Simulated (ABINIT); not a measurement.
Two runs on Li2HN (R3m).

```
Li H N
1.0
     1.80155    1.04013    3.03234
    -1.80155    1.04013    3.03234
     0.00000   -2.08025    3.03234
Li H N
2 1 1
Direct
  0.28221 0.28221 0.28221
  0.74725 0.74725 0.74725
  0.08852 0.08852 0.08852
  0.97503 0.97503 0.97503
```

The cell and positions are those that the Materials Project relaxed with its own functionals (PBE, PBE+U or r2SCAN), kept fixed.

The first (ABINIT, G0W0 on PBEsol, norm-conserving files, 4×4×4 mesh, 37 bands, screening to 106.1 eV, Godby-Needs plasmon pole) moved the gap on the mesh from 2.41 eV to 3.91 eV.

Q: What gap does the second give (ABINIT, evGW on PBEsol, norm-conserving files, 4×4×4 mesh, 37 bands, screening to 106.1 eV, Godby-Needs plasmon pole, carried to self-consistency)?

4.83 eV, that is +0.91 eV from the first. Updating W too weakens the screening and widens the gap further.

The 4×4×4 mesh is coarse for this cell, which bears on the long-range parts of exchange and screening.

In the updated screening the q = 0 part is built from Kohn-Sham bands under a rigid shift, the other q from the quasiparticle levels.

Wall times in the study that this comes from, which may hold more runs than are used here (ABINIT, PBEsol, Li2HN, 4 atoms, cutoff 36 Ha), all on 4 MPI ranks of Arm Neoverse V2, shared host:

| run | k-mesh | bands | screening cutoff | frequencies | runs | wall time |
| --- | --- | --- | --- | --- | --- | --- |
| SCF | 8×8×8 | – | – | – | 1 | 16 s |
| states at fixed density | 4×4×4 | 41 | – | – | 1 | 7.3 s |
| screening | 4×4×4 | 37 | 3.9 Ha | plasmon pole | 1 | 5.1 s |
| G0W0 self-energy | 4×4×4 | 37 | 3.9 Ha | plasmon pole | 1 | 2 s |
| screening, one cycle | 4×4×4 | 37 | 3.9 Ha | plasmon pole | 8 | 2.1 to 4.7 s each |
| evGW self-energy, one cycle | 4×4×4 | 37 | 3.9 Ha | plasmon pole | 4 | 18 s each |

Each time is that of one step. Some steps read the files of earlier runs, which need not all be listed here.

[Paths, hosts, dates, memory and timing lines, banners, echoed tables and standing remarks are left out of the program output.]

[Logs are printed without paths, hosts, clocks, repeated set-up lines and the standing remarks that a program may print on its own settings, such as how far it seeks lower states.]

[Runs of the session that timed out or met a known fault of the program may be left out.]

[Hosts, paths, dates, database ids (printed as entryN), source tags and the programs' standing remarks are cut or masked in the printed files.]

[G0W0 gaps are taken among the corrected bands and points alone; a level outside them can change the order at an edge.]

[Where the unnamed code stands beside ABINIT at settings called matched, ABINIT's density can come from a denser mesh and the files from another edition; pairs whose starting gaps differed by over 0.03 eV were left out, so agreement reads better than it is.]
